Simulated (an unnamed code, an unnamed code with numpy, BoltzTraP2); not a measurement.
# Carriers in MgO, part 2 of 3

How do electrons and holes move in MgO? Find the band edges, their curvature and the transport coefficients against doping.

unnamed code; DFT PBEsol, scalar-relativistic, plane waves, PAW.

So far, gap on the ground-state mesh (eV): step 2 (a first look on a coarse mesh) 2.92; step 3 (relaxing cell and atoms, k-mesh 9×9×8, smearing width 0.02 eV) 3.14. The relaxed cell has a = 2.909, c = 2.657 Å (conventional setting).

### Step 5. Band mesh and path

Transport needs the bands over the whole zone. They are solved at fixed density on 18×18×18 points, with empty bands.

Input file input.yaml:

```yaml
crystal:
  lattice:
    - [2.9089386676, -2.858e-07, 0.0]
    - [-1.4544690863, 2.5192149271, 0.0]
    - [0.0, 0.0, 2.6572080787]
  atoms:
    - { symbol: Mg, position: [0.0, 0.0, 0.0] }
    - { symbol: O, position: [0.3333333333, 0.6666666667, 0.5] }
kpoints:
  mp_grid: { grid: [9, 9, 8] }
  band_path:
    path:
      - [[0.0, 0.0, 0.0], [0.5, 0.0, 0.0], [0.33333333, 0.33333333, 0.0], [0.0, 0.0, 0.0], [0.0, 0.0, 0.5], [0.5, 0.0, 0.5], [0.33333333, 0.33333333, 0.5], [0.0, 0.0, 0.5]]
      - [[0.5, 0.0, 0.5], [0.5, 0.0, 0.0]]
      - [[0.33333333, 0.33333333, 0.5], [0.33333333, 0.33333333, 0.0]]
    npoints: 8
hamiltonian:
  xc: pbesol
scf:
  occupations: { method: gaussian, width: 0.01 }
  n_extra_bands: 8
output:
  eigenvalues: true
  boltztrap: { nscf_kmesh: [18, 18, 18] }
checkpoint:
  read: start.run
  write: ck
  compress: false
  write_wavefunctions: false
  write_every: 100000
```

Command:

```bash
$ dft run input.yaml --threads 2 --pin off --max-ram 5120MiB --backend cpu --events-out ev --progress --plain --runs-dir out
```

Numbers of over 12 decimals in the logs are rounded to 6 here.

The log of the run:

```text
Warning: checkpoint.read: basis.xc_grid differs: saved 2, current 1 (points along each axis for each point of the dense box; where the key is left out runs that use forces, runs that use the stress, dielectric runs by a finite field, finite-displacement phonons, runs of phonons.displacement_patterns under a GGA or a meta-GGA, phonons by method: dfpt, dielectric runs by the response, runs on support functions, runs on [...]
[...]
Crystal: 2 atoms, lattice volume = 19.473 Å³
Basis set: ecut = 420 eV, 393 PW (Γ)
Bands: 16, of which v1, the nominal top of the filled ones, is band 8 counted from 1 (7 counted from 0)
Symmetry: 12 space group operations
[...]
k-points: 60 of 648 (time reversal used)
[...]
SCF iter   1: F=—  HF=-2475.187803 eV  |F-HF|=—  |Δ(HF+E_count)|=         —  Δρ=1.72e-6  dr2=3.71e-10  ethr=9.38e-8  ⟨swp⟩=3.0  Hψ=7643  notcnv=0
eigensolver tolerance schedule: the retry pair's looser diagonalisation over-reported the residual by 40454.62 of it (diagonalisation noise at an unbounded share of the residual, at the tolerance the schedule requests for it); recorded, not acted on — ethr = c·dr2/N_el stays at c = 1.0e-1
[...]
SCF iter   6: F=-2475.187803 eV  HF=-2475.187803 eV  |F-HF|=1.36e-12  |Δ(HF+E_count)|=  9.09e-13  Δρ=2.04e-9  dr2=5.32e-16  ethr=1.00e-12  ⟨swp⟩=1.0  Hψ=2160  notcnv=0
SCF 1 converged in 6 iterations: F = -2475.187803 eV  dr2 = 5.32e-16
[...]
NSCF: frozen V_eff on 75 k-points
[...]
SCF converged after 6 iterations
Free energy (F): -2475.187803 eV
[...]
Internal energy: -2475.187803 eV  (E = F + TS)
E sigma→0 (E₀):  -2475.187803 eV
Fermi energy:    9.708201 eV
[...]
--- Band table (eV; the first three rows and the last of 60) ---
  k-point 0: bands = [... 4 lower, -9.3668, 7.5293, 7.5293, 7.7233, 11.2790, 19.9590, 23.8757, 23.8757, ... 4 higher]
  k-point 1: bands = [... 4 lower, -9.2169, 6.6007, 7.6016, 7.6016, 12.1327, 20.1190, 24.0726, 24.0726, ... 4 higher]
  k-point 2: bands = [... 4 lower, -8.8267, 4.7051, 7.7814, 7.7814, 13.5791, 19.8744, 24.6378, 24.6378, ... 4 higher]
  k-point 59: bands = [... 4 lower, -7.3408, 4.5143, 5.5552, 5.5691, 14.4304, 18.8570, 21.7945, 22.9689, ... 4 higher]
```

Elapsed: 4.8 s, on 2 threads of Arm Neoverse V2, shared host; peak memory 0.28 GiB.

This step gave:

* gap on the ground-state mesh: 3.142 eV

The electronic bands at the labelled points (eV, zero at the Fermi level of the run; v1 is the highest filled band, c1 the lowest empty one):

| point | v3 | v2 | v1 | c1 |
| --- | --- | --- | --- | --- |
| Γ | -2.18 | -2.18 | -1.99 | 1.57 |
| halfway | -4.81 | -2.57 | -1.81 | 3.92 |
| M | -6.62 | -2.92 | -1.62 | 5.05 |
| halfway | -6.29 | -3.90 | -1.60 | 6.05 |
| K | -5.38 | -5.37 | -1.57 | 6.94 |
| halfway | -5.09 | -3.01 | -1.76 | 4.54 |
| Γ | -2.18 | -2.18 | -1.99 | 1.57 |
| halfway | -5.00 | -1.93 | -1.93 | 3.87 |
| A | -7.10 | -1.66 | -1.66 | 6.86 |
| halfway | -6.34 | -3.54 | -2.06 | 5.90 |
| L | -5.40 | -5.04 | -2.42 | 4.22 |
| halfway | -5.31 | -4.81 | -3.08 | 4.46 |
| H | -5.19 | -4.15 | -4.14 | 4.72 |
| halfway | -6.13 | -3.77 | -2.38 | 5.61 |
| A | -7.10 | -1.66 | -1.66 | 6.86 |
| jump to L | -5.40 | -5.04 | -2.42 | 4.22 |
| halfway | -5.92 | -3.72 | -2.68 | 5.40 |
| M | -6.62 | -2.92 | -1.62 | 5.05 |
| jump to H | -5.19 | -4.15 | -4.14 | 4.72 |
| halfway | -4.84 | -4.80 | -3.57 | 6.03 |
| K | -5.38 | -5.37 | -1.57 | 6.94 |

The electronic bands as a text plot (rows in eV):

```
    6.8 |         +++            ++++             +++          ++
    6.2 |        +   +                           +           ++
    5.6 |       +     +         +    +          +      ++
    5.0 |     ++                              ++      +  ++++
    4.5 |    +         +       +      ++++++++       +
    3.9 |   +           +     +
    3.3 |  +                 +
    2.7 | +              +
    2.1 |+                + +
    1.5 |                  +
    0.9 |
    0.3 |
   -0.3 |
   -0.9 |
   -1.5 |    ***********        ***                **     *     *
   -2.1 |****           ********  *****          ***     *     *
   -2.7 |* *****        ***         *  ***     ** *  ******   *
   -3.2 | *     *     ** *           *    *   *  *      *
   -3.8 |  *     *   *       *             * *  *      *     *
   -4.4 |         *     *             *    *****      *    **
   -5.0 |   *       *  *      *        *******       *     *****
   -5.6 |    *    *****        *      ****    **     **         *
   -6.2 |     *  *                   *          **     **
   -6.8 |      **               *****             ***    **
         Γ     M   K       Γ     A      L   H      A|L   M|H    K
```

On this path the gap is indirect, 3.14 eV, with the valence top at K and the conduction bottom at Γ. The least direct gap is 3.56 eV.

### Step 6. Effective masses

The curvature is taken from levels at small steps around each extremum, in 13 directions and at two step lengths.

input.yaml, the sections that differ from step 5:

```yaml
kpoints:
  mp_grid: { grid: [9, 9, 8] }
output:
  eigenvalues: true
  eigenstates:
    kpoints:
      - [0.0, 0.0, 0.0]
      - [0.003703776, -0.001851888, 0.0]
      - [0.0, 0.003207564, 0.0]
      - [0.0, 0.0, 0.003383262]
      - [0.002618965, 0.000958608, 0.0]
      - [0.002618965, -0.003577573, 0.0]
      - [0.002618965, -0.001309482, 0.002392328]
      - [0.002618965, -0.001309482, -0.002392328]
      [... 151 more points cut here ...]
# crystal, hamiltonian, scf, checkpoint: as in step 5
```

The log of the run:

```text
[...]
Crystal: 2 atoms, lattice volume = 19.473 Å³
Basis set: ecut = 420 eV, 393 PW (Γ)
Bands: 16, of which v1, the nominal top of the filled ones, is band 8 counted from 1 (7 counted from 0)
Symmetry: 12 space group operations
[...]
k-points: 60 of 648 (time reversal used)
[...]
SCF iter   6: F=-2475.187803 eV  HF=-2475.187803 eV  |F-HF|=1.36e-12  |Δ(HF+E_count)|=  9.09e-13  Δρ=2.04e-9  dr2=5.32e-16  ethr=1.00e-12  ⟨swp⟩=1.0  Hψ=2160  notcnv=0
SCF 1 converged in 6 iterations: F = -2475.187803 eV  dr2 = 5.32e-16
[...]
SCF converged after 6 iterations
Free energy (F): -2475.187803 eV
[...]
Internal energy: -2475.187803 eV  (E = F + TS)
E sigma→0 (E₀):  -2475.187803 eV
Fermi energy:    9.708201 eV
[...]
--- Band table (eV; the first three rows and the last of 60) ---
  k-point 0: bands = [... 4 lower, -9.3668, 7.5293, 7.5293, 7.7233, 11.2790, 19.9590, 23.8757, 23.8757, ... 4 higher]
  k-point 1: bands = [... 4 lower, -9.2169, 6.6007, 7.6016, 7.6016, 12.1327, 20.1190, 24.0726, 24.0726, ... 4 higher]
  k-point 2: bands = [... 4 lower, -8.8267, 4.7051, 7.7814, 7.7814, 13.5791, 19.8744, 24.6378, 24.6378, ... 4 higher]
  k-point 59: bands = [... 4 lower, -7.3408, 4.5143, 5.5552, 5.5691, 14.4304, 18.8570, 21.7945, 22.9689, ... 4 higher]
```

Run time: 2.6 s. Hardware: 2 threads; peak memory 0.26 GiB.

This step gave:

```
gap                             : 3.142 eV
least direct gap at the extrema : 3.556 eV
```

Principal masses from central differences at 0.008 and 0.03 1/Å; none where several bands meet, where no mass tensor could be fitted or where the gap at the point is too small for a parabola. Band extrema:

| band | point | k1 | k2 | k3 | valleys in the zone | degeneracy | E - E_VBM (eV) | direct gap there (eV) | m1 (m_e) | m2 (m_e) | m3 (m_e) | DOS mass of one valley (m_e) | conductivity mass (m_e) | non-parabolicity (1/eV) |
| --- | --- | --- | --- | --- | --- | --- | --- | --- | --- | --- | --- | --- | --- | --- |
| conduction | Γ | 0 | 0 | 0 | 1 | 1 | 3.142 | 3.556 | 0.289 | 0.309 | 0.309 | 0.302 | 0.302 | - |
| valence | K | 0.3333 | 0.3333 | 0 | 2 | 1 | 0 | 8.507 | 0.461 | 12 | 12 | 4.05 | 1.29 | - |
| valence | A | 0 | 0 | -0.5 | 1 | 2 | -0.0853 | 8.512 | - | - | - | - | - | - |

Cartesian directions of the cell. Directional masses, by row:

| band | point | branch from the edge | offset from the edge (eV) | m along 100 (m_e) | m along 010 (m_e) | m along 001 (m_e) | m along 110 (m_e) | m along 101 (m_e) | m along 011 (m_e) | m along 111 (m_e) |
| --- | --- | --- | --- | --- | --- | --- | --- | --- | --- | --- |
| conduction | Γ | 1 | 0 | 0.309 | 0.309 | 0.289 | 0.309 | 0.299 | 0.299 | 0.302 |
| valence | K | 1 | 0 | 12 | 12 | 0.461 | 12 | 0.889 | 0.889 | 1.29 |
| valence | A | 1 | 0 | 2.86 | 2.86 | 3.87 | 2.86 | 3.29 | 3.29 | 3.13 |
| valence | A | 2 | 0 | 0.534 | 0.534 | 3.87 | 0.534 | 0.938 | 0.938 | 0.749 |

The band alignment (eV, zero at the valence-band maximum):

|  | energy (eV) |
| --- | --- |
| conduction Γ | 3.14 |
| valence K | 0.00 |
| valence A | -0.09 |
| valence A | -0.09 |

The refined gap is 3.142 eV, within a few meV of the value on the ground-state mesh.

### Step 7. Transport from the interpolated bands

The bands are interpolated by star functions and summed on a fine mesh. With rigid bands and one relaxation time τ, the Seebeck coefficient is free of τ and the conductivities scale with it.

This step: DFT PBEsol, scalar-relativistic, plane waves, PAW (unnamed code with numpy post-processing).

Numbers from this step:

- hole density-of-states mass at 300 K: 7.37 m_e, all valleys
- electron density-of-states mass at 300 K: 0.303 m_e, all valleys; rough where light
- gap used: 3.142 eV

Rigid bands, constant relaxation time; rows that the mesh does not resolve are left out; y agrees with x. Transport, by row, the first 40 of 45 rows:

| T (K) | doping (cm^-3, + holes) | mu - E_VBM (eV) | S x (uV/K) | S z (uV/K) | sigma/tau x (1/(Ω m s)) | sigma/tau z (1/(Ω m s)) | kappa_e/tau x (W/(m K s)) | kappa_e/tau z (W/(m K s)) | S² sigma/tau x (W/(m K² s)) | S² sigma/tau z (W/(m K² s)) | R_H, B along z (cm³/C) | Lorenz number (1e-8 V²/K²) | conductivity mass (m_e) | minority/majority carriers | mean S with tau ~ 1/DOS (uV/K) |
| --- | --- | --- | --- | --- | --- | --- | --- | --- | --- | --- | --- | --- | --- | --- | --- |
| 300 | -1.00e21 | 4.078 | -9.9 | -11.3 | 5.75e19 | 6.18e19 | 4.17e14 | 4.47e14 | 5.62e9 | 7.93e9 | -0.00625 | 2.41 | 0.478 | 1.60e-69 | -2.9 |
| 300 | -3.00e20 | 3.614 | -22.3 | -22 | 2.14e19 | 2.25e19 | 1.53e14 | 1.66e14 | 1.07e10 | 1.09e10 | -0.0207 | 2.41 | 0.389 | 3.30e-61 | -12.1 |
| 300 | -1.00e20 | 3.382 | -44.4 | -44.7 | 7.92e18 | 8.43e18 | 5.59e13 | 5.95e13 | 1.56e10 | 1.68e10 | -0.0625 | 2.35 | 0.348 | 7.80e-57 | -24.2 |
| 300 | -3.00e18 | 3.139 | -249.6 | -250.6 | 2.65e17 | 2.82e17 | 1.51e12 | 1.60e12 | 1.65e10 | 1.77e10 | -2.07 | 1.89 | 0.312 | 3.10e-51 | -208.4 |
| 300 | -1.00e18 | 3.107 | -340.8 | -341.7 | 8.88e16 | 9.45e16 | 4.94e11 | 5.25e11 | 1.03e10 | 1.10e10 | -6.2 | 1.85 | 0.311 | 3.30e-50 | -298.1 |
| 300 | -1.00e17 | 3.045 | -537.6 | -538.5 | 8.90e15 | 9.46e15 | 4.89e10 | 5.21e10 | 2.57e9 | 2.74e9 | -62 | 1.83 | 0.31 | 3.50e-48 | -494.1 |
| 300 | 1.00e17 | 0.2203 | 968.6 | 956 | 2.11e14 | 6.22e15 | 1.47e9 | 3.22e10 | 1.98e8 | 5.69e9 | 102 | 1.76 | 1.27 | 3.50e-48 | 909.5 |
| 300 | 1.00e18 | 0.1607 | 770.2 | 757.6 | 2.11e15 | 6.22e16 | 1.47e10 | 3.22e11 | 1.25e9 | 3.57e10 | 10.2 | 1.76 | 1.27 | 3.50e-50 | 711.1 |
| 300 | 3.00e18 | 0.1323 | 675.6 | 662.9 | 6.32e15 | 1.87e17 | 4.41e10 | 9.65e11 | 2.89e9 | 8.21e10 | 3.4 | 1.76 | 1.27 | 3.90e-51 | 616.5 |
| 300 | 1.00e19 | 0.1011 | 572 | 559.3 | 2.11e16 | 6.22e17 | 1.47e11 | 3.22e12 | 6.89e9 | 1.95e11 | 1.02 | 1.76 | 1.27 | 3.50e-52 | 513 |
| 300 | 3.00e19 | 0.0723 | 477.8 | 464.9 | 6.32e16 | 1.87e18 | 4.41e11 | 9.66e12 | 1.44e10 | 4.04e11 | 0.344 | 1.76 | 1.27 | 3.80e-53 | 419.1 |
| 300 | 1.00e20 | 0.04 | 375.9 | 362.1 | 2.11e17 | 6.23e18 | 1.48e12 | 3.22e13 | 2.98e10 | 8.16e11 | 0.106 | 1.77 | 1.27 | 3.30e-54 | 317.9 |
| 300 | 3.00e20 | 0.0084 | 286 | 269.9 | 6.32e17 | 1.87e19 | 4.50e12 | 9.72e13 | 5.17e10 | 1.36e12 | 0.0382 | 1.77 | 1.27 | 3.20e-55 | 230 |
| 300 | 1.00e21 | -0.0338 | 197.3 | 172.9 | 2.14e18 | 6.22e19 | 1.56e13 | 3.30e14 | 8.33e10 | 1.86e12 | 0.0152 | 1.81 | 1.27 | 1.90e-56 | 145 |
| 600 | -1.00e21 | 4.074 | -22.5 | -23 | 5.72e19 | 6.14e19 | 8.29e14 | 8.90e14 | 2.89e10 | 3.23e10 | -0.00627 | 2.42 | 0.481 | 8.70e-35 | -6.5 |
| 600 | -3.00e20 | 3.608 | -44.9 | -45 | 2.11e19 | 2.25e19 | 2.97e14 | 3.17e14 | 4.25e10 | 4.54e10 | -0.0209 | 2.35 | 0.392 | 2.40e-30 | -22.5 |
| 600 | -1.00e20 | 3.372 | -85.4 | -85.3 | 7.81e18 | 8.31e18 | 1.03e14 | 1.10e14 | 5.70e10 | 6.05e10 | -0.0626 | 2.19 | 0.353 | 6.90e-28 | -53.6 |
| 600 | -3.00e19 | 3.228 | -156.8 | -156.4 | 2.47e18 | 2.64e18 | 2.97e13 | 3.17e13 | 6.08e10 | 6.45e10 | -0.209 | 2 | 0.334 | 3.70e-26 | -118.8 |
| 600 | -1.00e19 | 3.145 | -239.4 | -239.1 | 8.41e17 | 8.98e17 | 9.61e12 | 1.02e13 | 4.82e10 | 5.13e10 | -0.625 | 1.9 | 0.328 | 5.60e-25 | -196.4 |
| 600 | -3.00e18 | 3.073 | -338.4 | -338.3 | 2.54e17 | 2.72e17 | 2.84e12 | 3.02e12 | 2.91e10 | 3.11e10 | -2.08 | 1.86 | 0.325 | 7.50e-24 | -293.3 |
| 600 | -1.00e18 | 3.013 | -431.7 | -431.7 | 8.50e16 | 9.07e16 | 9.42e11 | 1.00e12 | 1.58e10 | 1.69e10 | -6.24 | 1.84 | 0.324 | 7.20e-23 | -386 |
| 600 | -1.00e17 | 2.893 | -629.5 | -629.5 | 8.51e15 | 9.08e15 | 9.40e10 | 9.98e10 | 3.37e9 | 3.60e9 | -62.4 | 1.84 | 0.324 | 7.30e-21 | -583.5 |
| 600 | 1.00e17 | 0.4956 | 1079 | 1030 | 2.61e14 | 5.95e15 | 3.54e9 | 5.45e10 | 3.04e8 | 6.31e9 | 288 | 1.59 | 1.31 | 7.40e-21 | 1003 |
| 600 | 1.00e18 | 0.3765 | 880.2 | 831.1 | 2.61e15 | 5.95e16 | 3.54e10 | 5.45e11 | 2.02e9 | 4.11e10 | 28.8 | 1.59 | 1.31 | 7.30e-23 | 804.4 |
| 600 | 3.00e18 | 0.3197 | 785.5 | 736.5 | 7.83e15 | 1.78e17 | 1.06e11 | 1.64e12 | 4.83e9 | 9.68e10 | 9.61 | 1.59 | 1.31 | 8.20e-24 | 709.7 |
| 600 | 1.00e19 | 0.2574 | 681.8 | 632.7 | 2.61e16 | 5.95e17 | 3.54e11 | 5.46e12 | 1.21e10 | 2.38e11 | 2.89 | 1.59 | 1.31 | 7.30e-25 | 606.1 |
| 600 | 3.00e19 | 0.2003 | 587.2 | 538.1 | 7.84e16 | 1.78e18 | 1.06e12 | 1.64e13 | 2.70e10 | 5.17e11 | 0.963 | 1.59 | 1.31 | 8.10e-26 | 511.6 |
| 600 | 1.00e20 | 0.1372 | 483.9 | 434.5 | 2.62e17 | 5.94e18 | 3.55e12 | 5.47e13 | 6.14e10 | 1.12e12 | 0.291 | 1.59 | 1.31 | 7.20e-27 | 408.4 |
| 600 | 3.00e20 | 0.0779 | 390.2 | 340.4 | 7.94e17 | 1.78e19 | 1.07e13 | 1.65e14 | 1.21e11 | 2.06e12 | 0.0986 | 1.6 | 1.31 | 7.60e-28 | 315.5 |
| 600 | 1.00e21 | 0.0071 | 289.6 | 238.3 | 2.74e18 | 5.88e19 | 3.66e13 | 5.61e14 | 2.30e11 | 3.34e12 | 0.0312 | 1.64 | 1.32 | 5.80e-29 | 217 |
| 900 | -3.00e20 | 3.599 | -66.6 | -66.8 | 2.09e19 | 2.22e19 | 4.24e14 | 4.52e14 | 9.26e10 | 9.92e10 | -0.0209 | 2.26 | 0.397 | 6.10e-20 | -34.6 |
| 900 | -1.00e20 | 3.355 | -120.6 | -120.5 | 7.66e18 | 8.15e18 | 1.43e14 | 1.52e14 | 1.11e11 | 1.18e11 | -0.0627 | 2.08 | 0.36 | 4.30e-18 | -81.2 |
| 900 | -3.00e19 | 3.193 | -203.5 | -203.2 | 2.40e18 | 2.56e18 | 4.17e13 | 4.45e13 | 9.95e10 | 1.06e11 | -0.209 | 1.93 | 0.344 | 1.10e-16 | -159.3 |
| 900 | -1.00e19 | 3.087 | -291.1 | -290.9 | 8.13e17 | 8.67e17 | 1.37e13 | 1.46e13 | 6.89e10 | 7.34e10 | -0.627 | 1.87 | 0.339 | 1.40e-15 | -244.4 |
| 900 | -3.00e18 | 2.986 | -392.2 | -392 | 2.45e17 | 2.62e17 | 4.08e12 | 4.34e12 | 3.78e10 | 4.02e10 | -2.09 | 1.84 | 0.337 | 1.70e-14 | -344.5 |
| 900 | -1.00e18 | 2.898 | -486.1 | -485.9 | 8.19e16 | 8.74e16 | 1.36e12 | 1.44e12 | 1.94e10 | 2.06e10 | -6.26 | 1.84 | 0.336 | 1.50e-13 | -438 |
| 900 | -1.00e17 | 2.719 | -684.2 | -684 | 8.20e15 | 8.74e15 | 1.35e11 | 1.44e11 | 3.84e9 | 4.09e9 | -62.6 | 1.83 | 0.336 | 1.60e-11 | -636 |
| 900 | 1.00e17 | 0.7887 | 1130 | 1070 | 3.20e14 | 5.63e15 | 6.19e9 | 7.35e10 | 4.08e8 | 6.44e9 | 338 | 1.52 | 1.35 | 1.60e-11 | 1050 |
| 900 | 1.00e18 | 0.6101 | 931.2 | 871.3 | 3.20e15 | 5.63e16 | 6.19e10 | 7.35e11 | 2.77e9 | 4.27e10 | 33.8 | 1.52 | 1.35 | 1.60e-13 | 851.9 |
| 900 | 3.00e18 | 0.5249 | 836.5 | 776.6 | 9.59e15 | 1.69e17 | 1.86e11 | 2.21e12 | 6.71e9 | 1.02e11 | 11.3 | 1.52 | 1.35 | 1.70e-14 | 757.2 |

Mean of the diagonal. The Seebeck coefficient by p-type doping:

| p-type doping (cm^-3) | 300 K (μV/K) | 600 K (μV/K) | 900 K (μV/K) |
| --- | --- | --- | --- |
| 1.0e17 | 964 | 1062 | 1110 |
| 1.0e18 | 766 | 864 | 911 |
| 3.0e18 | 671 | 769 | 816 |
| 1.0e19 | 568 | 665 | 713 |
| 3.0e19 | 474 | 571 | 618 |
| 1.0e20 | 371 | 467 | 514 |
| 3.0e20 | 281 | 374 | 420 |
| 1.0e21 | 189 | 272 | 317 |

The density of states has structure finer than the step of the table below, so its rows give means over 0.25 eV, whole bins alone (the curve runs from -1.5 to 4.62 eV). Peaks (eV: height): -0.900: 2.11.

The density of states by energy, zero at the valence-band maximum; means over each step:

| energy (eV) | density of states (states/eV/cell) |
| --- | --- |
| -1.25 | 1.85 |
| -1.00 | 1.97 |
| -0.75 | 1.73 |
| -0.50 | 1.36 |
| -0.25 | 1.11 |
| 0.00 | 0.336 |
| 0.25 | 0 |
| 0.50 | 0 |
| 0.75 | 0 |
| 1.00 | 0 |
| 1.25 | 0 |
| 1.50 | 0 |
| 1.75 | 0 |
| 2.00 | 0 |
| 2.25 | 0 |
| 2.50 | 0 |
| 2.75 | 0 |
| 3.00 | 5.0e-5 |
| 3.25 | 0.00746 |
| 3.50 | 0.0167 |
| 3.75 | 0.0256 |
| 4.00 | 0.0354 |
| 4.25 | 0.0466 |

Settings: bands on 18×18×18 points, 2332 star functions (5 a point), sums on 105×105×99; no shift of the gap.

The thermal density-of-states mass of electrons, 0.30 mₑ, agrees with 0.30 mₑ from the curvature and the valley count.

[end of part 2 of 3]

[Launcher and loader lines and one remark on files are left out of these logs.]

[Logs are printed without paths, hosts, clocks, repeated set-up lines and the standing remarks that a program may print on its own settings, such as how far it seeks lower states.]

[Hosts, paths, dates, database ids (printed as entryN), source tags and the programs' standing remarks are cut or masked in the printed files.]
